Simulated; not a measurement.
Computed results, one entry a study.

**Molecular dynamics of a frame of liquid (Cs,Li)F from 1000 K, run at 300 K (112 atoms)**

The cell holds 112 atoms: 22 Cs, 34 Li and 56 F. Its edges and angles: a = 13.346 Å, b = 13.346 Å, c = 13.346 Å, α = 90.0°, β = 90.0°, γ = 90.0°. 112 atoms (22 Cs, 34 Li, 56 F) placed at random at 2.94 g/cm^3, melted at 1600 K for 10 ps at fixed volume with the Lennard-Jones and Coulomb ion parameters for SPC/E (Joung and Cheatham, J. Phys. Chem. B 112, 9020 (2008)), full charges. Snapshot at the end of a hold of 15 ps at 1000 K and zero pressure.

| Item | Value |
| --- | --- |
| method | Kohn-Sham DFT, RPBE, PAW (set soft_2), plane waves |
| program | unnamed code |
| settings of one run | cutoff 420 eV, 1×1×1 k-mesh, fixed occupations, threads 4, repeats 1×1×1 |
| cost | 3 runs, 37 min in all on 4 threads of Arm Neoverse V2, shared host (the runs of this entry) |
| notes | One k-point samples the zone, so gaps and level spacings can miss the band edges. The program’s warnings: xc potential rough in thin density. The run spans 0.14 ps, too short for its means to be equilibrium values. Between filled and empty levels lie 4.82 eV (at Γ alone); a semilocal functional tends to put such gaps too low. In a disordered cell it changes from sample to sample and from frame to frame. The pressure of a single frame lacks the kinetic term, about 0.27 GPa here. No spin–orbit coupling is included, so levels derived from the heavy atoms are approximate. |
| mean temperature, second half | 412.3 K |
| temperature swing, second half | 12.75 K |
| free energy per atom | -1584.6788 eV/atom |
| pressure | 0.4268 GPa |
| r.m.s. force component | 0.3509 eV/Å |
| spacing of highest filled and lowest empty level | 4.816 eV |
| wall time of the 3 DFT runs | 37 min |

Over the second half of 140 fs the temperature averages 412 K with swings of 13 K r.m.s. The mean temperature of 412 K lies well off the 300 K of the input, so the thermostat hasn't yet brought the run to equilibrium.

[Hosts, paths, dates, database ids (printed as entryN), source tags and the programs' standing remarks are cut or masked in the printed files.]
